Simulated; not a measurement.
# FeSi: which magnetic order is lowest, part 2 of 2

Wanted: the moments of FeSi and the energy of each order that was tried.

Plane-wave spin-polarised DFT; first run at PBE; each input names its own settings.

So far. Step 3 (Start 2: antiferro ++−−): The run ends non-magnetic by the rule used here (no moment over 0.15 μB; the largest is 0.000), 0.987 meV an atom above the first run in free energy. Step 4 (Run 3 (antiferro q=(1/2,1/2,1/2) +−+−+−+−)): The run ends non-magnetic by the rule used here (no moment over 0.15 μB; the largest is 0.000), 1.03 meV an atom above the first run in free energy.

The database entry behind the starting cell differs from later determinations by our own check (an axis about 1.4 % long against later determinations), so it need not match the best structure at ambient conditions.

### Step 5. Order 4, typed as antiferro q=(0,1/2,1/2) +−+−+−−+

Level of this step: PBE; plane-wave spin-polarised DFT, collinear, default PAW files, self-consistent single point.

This order needs a doubled cell of 16 atoms.

This run holds the same structure in another cell (a 9.101 → 4.551 Å, b 6.436 → 9.101 Å, α 60.0 → 45.0°, β 45.0 → 90.0°, γ 45.0 → 90.0°).

Contents of input.yaml:

```yaml
crystal:
  lattice:
    - [4.5507, 0.0, 0.0]
    - [0.0, 9.1014, 0.0]
    - [0.0, 4.5507, 4.5507]
  atoms:
    - { symbol: Fe, position: [0.13652, 0.0, 0.13652], spin: 2.8 }
    - { symbol: Fe, position: [0.13652, 0.5, 0.13652], spin: -2.8 }
    - { symbol: Fe, position: [0.36348, 0.11348, 0.63652], spin: 2.8 }
    - { symbol: Fe, position: [0.36348, 0.61348, 0.63652], spin: -2.8 }
    - { symbol: Fe, position: [0.63652, 0.75, 0.86348], spin: 2.8 }
    - { symbol: Fe, position: [0.63652, 0.25, 0.86348], spin: -2.8 }
    - { symbol: Fe, position: [0.86348, 0.13652, 0.36348], spin: -2.8 }
    - { symbol: Fe, position: [0.86348, 0.63652, 0.36348], spin: 2.8 }
    - { symbol: Si, position: [0.8424, 0.0, 0.8424] }
    - { symbol: Si, position: [0.8424, 0.5, 0.8424] }
    - { symbol: Si, position: [0.6576, 0.9076, 0.3424] }
    - { symbol: Si, position: [0.6576, 0.4076, 0.3424] }
    - { symbol: Si, position: [0.3424, 0.25, 0.1576] }
    - { symbol: Si, position: [0.3424, 0.75, 0.1576] }
    - { symbol: Si, position: [0.1576, 0.8424, 0.6576] }
    - { symbol: Si, position: [0.1576, 0.3424, 0.6576] }
magnetization:
  spin_polarized: true
kpoints:
  mp_grid: { grid: [10, 5, 10] }
hamiltonian:
  xc: pbe
scf:
  occupations: { method: fermi_dirac, width: 0.15 }
  lower_state_search: "off"
checkpoint:
  write: ground.run
  compress: false
  write_wavefunctions: false
  write_every: 100000
```

Started as:

```bash
dft run input.yaml --threads 4 --pin off --max-ram 8192MiB --backend cpu --events-out ev --progress --plain --runs-dir out
```

Numbers of over 12 decimals in the logs are rounded to 6 here.

The program printed:

```text
band count auto-derived: 112 (N_el = 160.0; filled up to band 80; 110 by the electrons, moments and atoms)
Engine: dft, aarch64-unknown-linux-gnu
Pseudopotentials: kind: paw
Pseudopotential: Fe, paw, valence charge 16, recommended cutoff 420 eV (normal), Fe.paw
Pseudopotential: Si, paw, valence charge 4, recommended cutoff 420 eV (normal), Si.paw
Functional definition: PBE
  parameter kappa = 0.804
  parameter beta = 0.066725
  exchange = pbe_x(kappa = kappa, mu = beta*pi^2/3)
  correlation = pbe_c(beta = beta)
Crystal: 16 atoms, lattice volume = 188.480 Å³
[...]
SCF iter  28: F=-40938.451040 eV  HF=-40938.451040 eV  |F-HF|=5.89e-8  |Δ(HF+E_count)|=   1.26e-8  Δρ=3.90e-6 (↑3.90e-6 ↓3.90e-6)  dr2=5.51e-8  dr2_m=9.37e-9  M=0.000 μB ∫|m|=0.001 μB  β_m=1.00  ethr=2.12e-11  ⟨swp⟩=1.0  Hψ=52154  notcnv=0
iter 29 did not close the SCF: its close was put off for a magnetic moment that had not settled (scf_convergence_deferred on its scf_iter line)
SCF iter  29: F=-40938.451040 eV  HF=-40938.451040 eV  |F-HF|=4.46e-8  |Δ(HF+E_count)|=   1.64e-9  Δρ=3.19e-6 (↑3.19e-6 ↓3.19e-6)  dr2=4.51e-8  dr2_m=4.85e-9  M=0.000 μB ∫|m|=0.001 μB  β_m=1.00  ethr=2.12e-11  ⟨swp⟩=1.0  Hψ=45716  notcnv=0
Error: SIGTERM received: cancelled by the caller after 29 completed SCF iterations
```

It took 5.5 min on 4 threads of Arm Neoverse V1, shared host; peak memory 3.4 GiB.

Residual by cycle:

cycle, log10 residual and a bar from the least value:
```
        1        0.9 ##############################
        4        0.6 #############################
        6       -1.8 ####################
        9       -2.8 #################
       11       -4.2 ###########
       14       -2.8 #################
       16       -1.8 ####################
       19       -2.5 ##################
       21       -3.2 ###############
       24       -5.0 #########
       26       -6.2 ####
       29       -7.3
```

The run was cut off at its time limit.

After 29 cycles the residual stands at 4.5e-8.

The program's message: “Error: SIGTERM received: cancelled by the caller after 29 completed SCF iterations”

### Step 6. Run 5 (antiferro q=(0,0,1/2) +−+−+−+−)

This order needs a doubled cell of 16 atoms.

This run holds the same structure in another cell (a 9.101 → 4.551 Å, b 6.436 → 4.551 Å, c 6.436 → 9.101 Å, α 60.0 → 90.0°, β 45.0 → 90.0°, γ 45.0 → 90.0°).

Contents of input.yaml:

```yaml
crystal:
  lattice:
    - [4.5507, 0.0, 0.0]
    - [0.0, 4.5507, 0.0]
    - [0.0, 0.0, 9.1014]
  atoms:
    - { symbol: Fe, position: [0.13652, 0.13652, 0.06826], spin: 2.8 }
    - { symbol: Fe, position: [0.13652, 0.13652, 0.56826], spin: -2.8 }
    - { symbol: Fe, position: [0.36348, 0.86348, 0.31826], spin: 2.8 }
    - { symbol: Fe, position: [0.36348, 0.86348, 0.81826], spin: -2.8 }
    - { symbol: Fe, position: [0.63652, 0.36348, 0.43174], spin: 2.8 }
    - { symbol: Fe, position: [0.63652, 0.36348, 0.93174], spin: -2.8 }
    - { symbol: Fe, position: [0.86348, 0.63652, 0.18174], spin: 2.8 }
    - { symbol: Fe, position: [0.86348, 0.63652, 0.68174], spin: -2.8 }
    - { symbol: Si, position: [0.8424, 0.8424, 0.4212] }
    - { symbol: Si, position: [0.8424, 0.8424, 0.9212] }
    - { symbol: Si, position: [0.6576, 0.1576, 0.1712] }
    - { symbol: Si, position: [0.6576, 0.1576, 0.6712] }
    - { symbol: Si, position: [0.3424, 0.6576, 0.0788] }
    - { symbol: Si, position: [0.3424, 0.6576, 0.5788] }
    - { symbol: Si, position: [0.1576, 0.3424, 0.3288] }
    - { symbol: Si, position: [0.1576, 0.3424, 0.8288] }
magnetization:
  spin_polarized: true
kpoints:
  mp_grid: { grid: [10, 10, 5] }
hamiltonian:
  xc: pbe
scf:
  occupations: { method: fermi_dirac, width: 0.15 }
  lower_state_search: "off"
checkpoint:
  write: ground.run
  compress: false
  write_wavefunctions: false
  write_every: 100000
```

The program printed:

```text
band count auto-derived: 112 (N_el = 160.0; filled up to band 80; 110 by the electrons, moments and atoms)
Engine: dft, aarch64-unknown-linux-gnu
Pseudopotentials: kind: paw
Pseudopotential: Fe, paw, valence charge 16, recommended cutoff 420 eV (normal), Fe.paw
Pseudopotential: Si, paw, valence charge 4, recommended cutoff 420 eV (normal), Si.paw
Functional definition: PBE
  parameter kappa = 0.804
  parameter beta = 0.066725
  exchange = pbe_x(kappa = kappa, mu = beta*pi^2/3)
  correlation = pbe_c(beta = beta)
Crystal: 16 atoms, lattice volume = 188.480 Å³
[...]
SCF iter  32: F=-40938.451495 eV  HF=-40938.451495 eV  |F-HF|=6.91e-9  |Δ(HF+E_count)|=  8.80e-10  Δρ=1.25e-6 (↑1.25e-6 ↓1.25e-6)  dr2=7.95e-9  dr2_m=8.99e-10  M=0.000 μB ∫|m|=0.001 μB  β_m=0.97  ethr=4.10e-11  ⟨swp⟩=1.0  Hψ=34226  notcnv=0
iter 33 did not close the SCF: its close was put off for a magnetic moment that had not settled (scf_convergence_deferred on its scf_iter line)
SCF iter  33: F=-40938.451495 eV  HF=-40938.451495 eV  |F-HF|=1.35e-8  |Δ(HF+E_count)|=   2.28e-9  Δρ=1.34e-6 (↑1.34e-6 ↓1.34e-6)  dr2=1.37e-8  dr2_m=1.73e-10  M=0.000 μB ∫|m|=0.001 μB  β_m=0.89  ethr=4.97e-12  ⟨swp⟩=1.0  Hψ=39040  notcnv=0
Error: SIGTERM received: cancelled by the caller after 33 completed SCF iterations
```

It took 5.5 min on 4 threads; peak memory 3.4 GiB.

Residual by cycle:

cycle, log10 residual and a bar from the least value:
```
        1        0.9 ##############################
        4        0.6 #############################
        7       -2.8 #################
       10       -3.3 ################
       13       -3.0 #################
       16       -3.0 #################
       18       -1.6 #####################
       21       -3.3 ################
       24       -4.6 ###########
       27       -5.1 #########
       30       -7.2 ##
       33       -7.9
```

The run was cut off at its time limit.

After 33 cycles the residual stands at 1.4e-8.

The program's message: “Error: SIGTERM received: cancelled by the caller after 33 completed SCF iterations”

### Step 7. Ranking

Lowest of the starts tried; no proof of the ground state; «order kept» is no where a typed moment turned over or fell under 0.15 μB. Ranking, by row:

| typed order | final state | order kept | energy over the lowest (meV an atom) | energy (meV a magnetic atom) | largest moment (μB) | net moment (μB a cell) | atoms |
| --- | --- | --- | --- | --- | --- | --- | --- |
| ferro ++++ | ferromagnetic | yes | 0 | 0 | 0.629 | 2.282 | 8 |
| antiferro ++-- | non-magnetic | no | 0.987 | 1.975 | 0 | 0 | 8 |
| antiferro q=(1/2,1/2,1/2) +-+-+-+- | non-magnetic | no | 1.032 | 2.063 | 0 | 0 | 16 |

### Step 8. What came out

```yaml
lowest_state_found: ferromagnetic (typed ferro ++++)
largest_site_moment_in_that_state: 0.629 μB
net_moment_a_cell_in_that_state: 2.28 μB
next_state: non-magnetic, 1.97 meV a magnetic atom higher
```

What this shows: Of the runs that finished, the ferromagnetic state from the start «ferro ++++» lies lowest, with moments up to 0.629 μB, 2.0 meV a magnetic atom below the next, a non-magnetic state. That difference is the free energy gained by forming the moments at this smearing; at zero width it is larger. 2 of 3 starts lost or turned typed moments, so their energies belong to the state reached, not the one typed. Not in the ranking, since the run did not finish: «antiferro q=(0,1/2,1/2) +−+−+−−+» and «antiferro q=(0,0,1/2) +−+−+−+−». These are free energies at a smearing of 0.15 eV.

What this leaves open: Only free energies at a smearing of 0.15 eV are compared; with states at the Fermi level the differences shift at zero width. Only the starts of this study were tried; further patterns, canted and longer-period orders are not in the ranking. The cell is a database entry; whether it is the phase that this substance takes at low temperature was not checked, so the results belong to this structure alone. The program's own search for lower states was off in the run that this rests on.

[Logs and program files are shortened in this print: banners, set-up blocks, solver, clock and traceback lines can be left out without a mark of their own.]

[Logs are printed without paths, hosts, clocks, repeated set-up lines and the standing remarks that a program may print on its own settings, such as how far it seeks lower states.]

[Hosts, paths, dates, database ids (printed as entryN), source tags and the programs' standing remarks are cut or masked in the printed files.]

[Where a cell is said to come from a database of computed structures, the database is the Materials Project.]
